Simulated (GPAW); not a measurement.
# Quasiparticle renormalisation factor Z of diamond near the gap from a single-pole model of screening

An electron added to diamond, or a hole left in it, is dressed by the polarisation of the valence electrons. The factor $Z$ is the share of its spectral weight that stays in the quasiparticle peak. It also scales the first-order correction to a band energy in a $GW$ calculation, so a hand estimate is a useful check on such a run. We ask how far the valence density and the electronic dielectric constant suffice to fix it.

## From the self-energy to one integral

In the derivation frequencies are written as energies ($\hbar=1$), and $e^2$ stands for $e^2/4\pi\varepsilon_0$. Near a quasiparticle energy $E$ the self-energy is expanded to first order, $\Sigma(\omega)\approx\Sigma(E)+(\omega-E)\Sigma'$. The Green function $1/[\omega-\varepsilon_n-\Sigma(\omega)+v_{xc}]$ then has a pole of residue

$$Z=\frac{1}{1-\Sigma'} .$$

The starting point is the $GW$ self-energy,

$$\Sigma(\omega)=\frac{i}{2\pi}\int d\omega'\,e^{i\omega'0^+}G(\omega+\omega')\,W(\omega').$$

**First approximation: a homogeneous medium with one pole.** We take $W=v(q)\,\varepsilon^{-1}(q,\omega)$ with $v(q)=4\pi e^2/q^2$ and

$$\varepsilon^{-1}(q,\omega)-1=\frac{\omega_p^2}{\omega^2-\tilde\omega_q^2}.$$

The numerator is fixed at high frequency, where the electrons respond as free ones. Setting $\omega=0$ fixes the pole:

$$\tilde\omega_q=\frac{\omega_p}{\sqrt{1-1/\varepsilon(q)}} .$$

In partial fractions, the part of $W$ beyond $v$ is

$$W^c=A_q\left[\frac{1}{\omega-\tilde\omega_q+i0^+}-\frac{1}{\omega+\tilde\omega_q-i0^+}\right],$$

$$A_q=\frac{v(q)\,\omega_p^2}{2\tilde\omega_q}=v(q)\left[1-\frac1{\varepsilon(q)}\right]\frac{\tilde\omega_q}{2}.$$

The bare $v$ gives exchange, which does not depend on $\omega$ and has no slope. For an empty state $m$ the contour is closed in the upper half-plane, for a filled one in the lower, so that only the pole of $W^c$ is enclosed:

$$\Sigma^c_n(\omega)=\sum_m\int\!\frac{d^3q}{(2\pi)^3}\,|\langle n|e^{i\mathbf q\cdot\mathbf r}|m\rangle|^2\,\frac{A_q}{\omega-\varepsilon_m\mp\tilde\omega_q},$$

with the upper sign for empty states. At a band edge, $\varepsilon_m-\varepsilon_n\ge0$ for empty states and $\le0$ for filled ones. In each denominator the two energies therefore add in size at $\omega=\varepsilon_n$. Both kinds of state give a negative slope, and

$$-\Sigma'=\sum_m\int\!\frac{d^3q}{(2\pi)^3}\,\frac{|\langle n|e^{i\mathbf q\cdot\mathbf r}|m\rangle|^2A_q}{(\tilde\omega_q+|\varepsilon_m-\varepsilon_n|)^2}.$$

**Second approximation: closure.** We replace $|\varepsilon_m-\varepsilon_n|$ by the free recoil $T_q=\hbar^2q^2/2m_0$. The sum over $m$ is then unity. With $d^3q=4\pi q^2dq$ the factors $q^2$ cancel:

$$-\Sigma'=\frac{2e^2}{\pi}\int_0^\infty dq\,f(q),\qquad f(q)=\frac{[1-1/\varepsilon(q)]\,\tilde\omega_q}{2(\tilde\omega_q+T_q)^2}.$$

**Third approximation: the static screening.** We interpolate with

$$\varepsilon(q)=1+\left[\frac1{\varepsilon_\infty-1}+\frac{q^2}{q_{TF}^2}+\left(\frac{T_q}{\hbar\omega_p}\right)^2\right]^{-1}.$$

The first term gives $\varepsilon(0)=\varepsilon_\infty$. The second alone is Thomas-Fermi screening, with $q_{TF}^2=4\pi e^2\,dn/d\mu=6\pi ne^2/E_F$. Inserting $n=k_F^3/3\pi^2$ and $E_F=\hbar^2k_F^2/2m_0$ turns this into $4k_F/\pi a_B$. The third term rules at large $q$, where $1-1/\varepsilon\to(\hbar\omega_p/T_q)^2$ and hence $\tilde\omega_q\to T_q$: the pole becomes the recoil of a free electron, as it should.

## The numbers for diamond

The starting structure was taken from the Crystallography Open Database. The dielectric constant is a computed LDA value. The deep carbon 1s electrons are left out of the density.

| quantity | symbol | value | unit | origin |
| --- | --- | --- | --- | --- |
| volume of the cell | $V$ | 11.34 | Å³ | from the cell |
| valence electrons in the cell: 2 C × 4 | $N$ | 8 | – | counted from the periodic table |
| origin of the cell | $\text{cell}$ | measured (diffraction) | – | structure |
| k-point mesh of the calculation | $\mathbf{k}$ | 8×8×8 | – | setting of the run |
| electronic dielectric constant with local fields from a separate response run (24×24×24 mesh), mean | $\varepsilon_\infty$ | 5.817 | – | computed [1] |
| Kohn-Sham gap on the mesh | $E_g$ | 4.102 | eV | computed [2] |
| frequency treatment of the reference | $\omega$ | full frequency, Hilbert transform | – | setting of the run |

[1] Computed: GPAW 26.7.0, DFT, LDA, plane-wave PAW (GPAW data sets), scalar-relativistic, linear-response TDDFT, optical limit.

[2] Computed: GPAW 26.7.0, G0W0 on LDA, plane waves, PAW.

Constants: $\hbar^2/2m_0$ = 3.81 eV Å²; $e^2/4\pi\varepsilon_0$ = 14.4 eV Å; $a_B$ = 0.52918 Å.

The valence density is

$$n=\frac NV=\frac{8}{11.34\ \text{Å}^3}=0.7055\ \text{Å}^{-3}.$$

From $\omega_p^2=4\pi ne^2/m_0$ the plasma energy is

$$\hbar\omega_p=\sqrt{8\pi n\,\frac{e^2}{4\pi\varepsilon_0}\,\frac{\hbar^2}{2m_0}}=\sqrt{17.73\times14.4\times3.81}\ \text{eV}=31.19\ \text{eV}.$$

The Thomas-Fermi wavenumber is

$$q_{TF}=\sqrt{\frac{4(3\pi^2n)^{1/3}}{\pi a_B}}=\sqrt{\frac{4\times20.89^{1/3}}{1.662}}\ \text{Å}^{-1}=2.574\ \text{Å}^{-1}.$$

In the long-wave limit the pole lies at

$$\hbar\tilde\omega_0=\frac{31.19\ \text{eV}}{\sqrt{1-1/5.817}}=34.3\ \text{eV}.$$

The integral is done by the midpoint rule, with intervals of $0.5\ \text{Å}^{-1}$ up to $4.5\ \text{Å}^{-1}$. For the first midpoint, $q=0.25\ \text{Å}^{-1}$, the recoil is $3.81\times0.25^2=0.238$ eV, and

$$\frac1\varepsilon=\left\{1+\left[\frac1{5.817-1}+\frac{0.25^2}{2.574^2}+\left(\frac{0.238}{31.19}\right)^2\right]^{-1}\right\}^{-1}=0.178,$$

$$\hbar\tilde\omega=\frac{31.19\ \text{eV}}{\sqrt{1-0.178}}=34.4\ \text{eV},$$

$$f=\frac{(1-0.178)\times34.4}{2(34.4+0.238)^2}\ \text{eV}^{-1}=0.0118\ \text{eV}^{-1}.$$

The other rows follow in the same way.

model screening and integrand at the centres of intervals of 0.5 1/Å (from the model's formulas):

| q (1/Å) | 1/ε | ħω̃ (eV) | recoil (eV) | integrand (1/eV) |
| --- | --- | --- | --- | --- |
| 0.25 | 0.178 | 34.4 | 0.238 | 0.0118 |
| 0.75 | 0.229 | 35.5 | 2.14 | 0.00965 |
| 1.25 | 0.324 | 37.9 | 5.95 | 0.00666 |
| 1.75 | 0.447 | 41.9 | 11.7 | 0.00404 |
| 2.25 | 0.575 | 47.8 | 19.3 | 0.00226 |
| 2.75 | 0.688 | 55.8 | 28.8 | 0.00122 |
| 3.25 | 0.776 | 65.9 | 40.2 | 6.55×10⁻⁴ |
| 3.75 | 0.841 | 78.2 | 53.6 | 3.58×10⁻⁴ |
| 4.25 | 0.886 | 92.4 | 68.8 | 2.03×10⁻⁴ |

The last column adds up to $\sum f=0.0368\ \text{eV}^{-1}$. With the interval width,

$$-\Sigma'=\frac{2\times14.4\ \text{eV Å}}{\pi}\times0.0368\ \text{eV}^{-1}\times0.5\ \text{Å}^{-1}=0.169,$$

$$Z=\frac1{1+0.169}=0.855 .$$

The tail beyond the last interval would add roughly one per cent to the slope.

## Against a full-frequency calculation

The reference is a $G_0W_0$ calculation on LDA states with the full frequency dependence of the screening. It is a computed value, not a measured one.

| quantity | by hand | reference | unit | hand value less reference |
| --- | --- | --- | --- | --- |
| Z, against G₀W₀ at the valence-band top | 0.855 | 0.825 (a) | – | +0.030 (+3.6 %) |
| Z, against the conduction-band bottom | 0.855 | 0.841 (a) | – | +0.014 (+1.7 %) |
| slope, against the mean of the two edges | 0.169 | 0.201 (a) | – | −0.0320 (−15.9 %) |

(a) Full calculation, as in [2].

The slope is the sharper test. Because $Z$ contains it beside a one, a relative error in the slope reaches $Z$ reduced to about a sixth. The model's slope is 15.9 % too small, so its $Z$ lies too near one.

**The single pole** errs in this direction, as can be shown where recoil is small. Let the true response at a given $q$ have several poles $\omega_j$ with strengths $f_j$, $\sum f_j=1$. Define

$$p_j=\frac{f_j\,\omega_p^2}{\omega_j^2(1-1/\varepsilon)} .$$

The static limit gives $\sum p_j=1$, and it follows that $\sum p_j\omega_j^2=\tilde\omega_q^2$. The slope is then proportional to $\sum p_j/\omega_j$, which is never less than the single-pole value $1/\tilde\omega_q$. For a small relative spread $s$ of the poles the excess is about $3s^2/2$, so a spread of one third adds about a sixth, most of what is missing. Such a spread is plausible for diamond: its gap is indirect and 4.102 eV wide in the Kohn-Sham bands, and interband excitations fill the range from somewhat above it up to the plasmon.

**The closure step** could matter as much, and its sign is open. For a local potential the mean of the signed difference $\varepsilon_m-\varepsilon_n$, taken over $\pm\mathbf q$, is exactly $T_q$. The mean of its absolute value is larger because of the filled states, which would lower the slope. The scatter about that mean raises it again. An error of 2 eV in a denominator $\tilde\omega_q+T_q$ of about 40 eV changes the integrand by a tenth. Attributing the miss mainly to the single pole is therefore argued, not shown.

**The dielectric constant** hardly matters. Without recoil $f$ varies as $(1-1/\varepsilon)^{3/2}$, so an LDA error of a few per cent in $\varepsilon_\infty$ moves even the long-wave part by only about one per cent. The interpolation of $\varepsilon(q)$ at finite $q$ is a separate source of error, which this comparison does not isolate.

The reference values at the two edges differ by 0.016. A homogeneous model has one $Z$ for both, so its closer approach to the conduction-band value is no special success there.

## What the estimate is good for

Density and $\varepsilon_\infty$ do fix $Z$ of diamond near the gap to within a few hundredths: about one seventh of the weight leaves the quasiparticle peak in the model, about one sixth in the full calculation. They do not tell electron from hole. The formula should not be carried to deep valence states, where the ordering of energies behind the absolute value is lost. It is also less safe in solids with strong excitations far below the plasma energy.

The same pole predicts a plasmon satellite in photoemission, below a valence peak by about the long-wave pole energy found above. Its measured distance would test where the pole lies, separately from the coupling strength that enters $Z$. The comparison should not be made with the satellite of a $G_0W_0$ spectrum, since the Dyson equation pushes that one to too large a distance.

Wall times in the study that this comes from, which may hold more runs than are used here (GPAW, LDA, C, 2 atoms), on shared hosts:

| run | k-mesh | cutoff | bands | screening cutoff | frequencies | local-field cutoff | hardware | wall time |
| --- | --- | --- | --- | --- | --- | --- | --- | --- |
| SCF | 12×12×12 | 600 eV | – | – | – | – | 8 MPI ranks of Intel Xeon 6975P-C (Granite Rapids) | 2.8 s |
| states at fixed density | 8×8×8 | 600 eV | 178 | – | – | – | 8 MPI ranks of Intel Xeon 6975P-C (Granite Rapids) | 2.8 s |
| G0W0 | 8×8×8 | 600 eV | 78 | 210 eV | full frequency | – | 8 MPI ranks of Intel Xeon 6975P-C (Granite Rapids) | 57 s |
| SCF | 11×11×11 | 450 eV | – | – | – | – | 1 thread of AMD EPYC 7R43 (Zen 3) | 4.1 s |
| states at fixed density | 24×24×24 | 450 eV | – | – | – | – | 1 thread of AMD EPYC 7R43 (Zen 3) | 28 s |
| dielectric function | 24×24×24 | 450 eV | – | – | – | 60 eV | 1 thread of AMD EPYC 7R43 (Zen 3) | 6 s |

Each time is that of one step. Some steps read the files of earlier runs, which need not all be listed here.
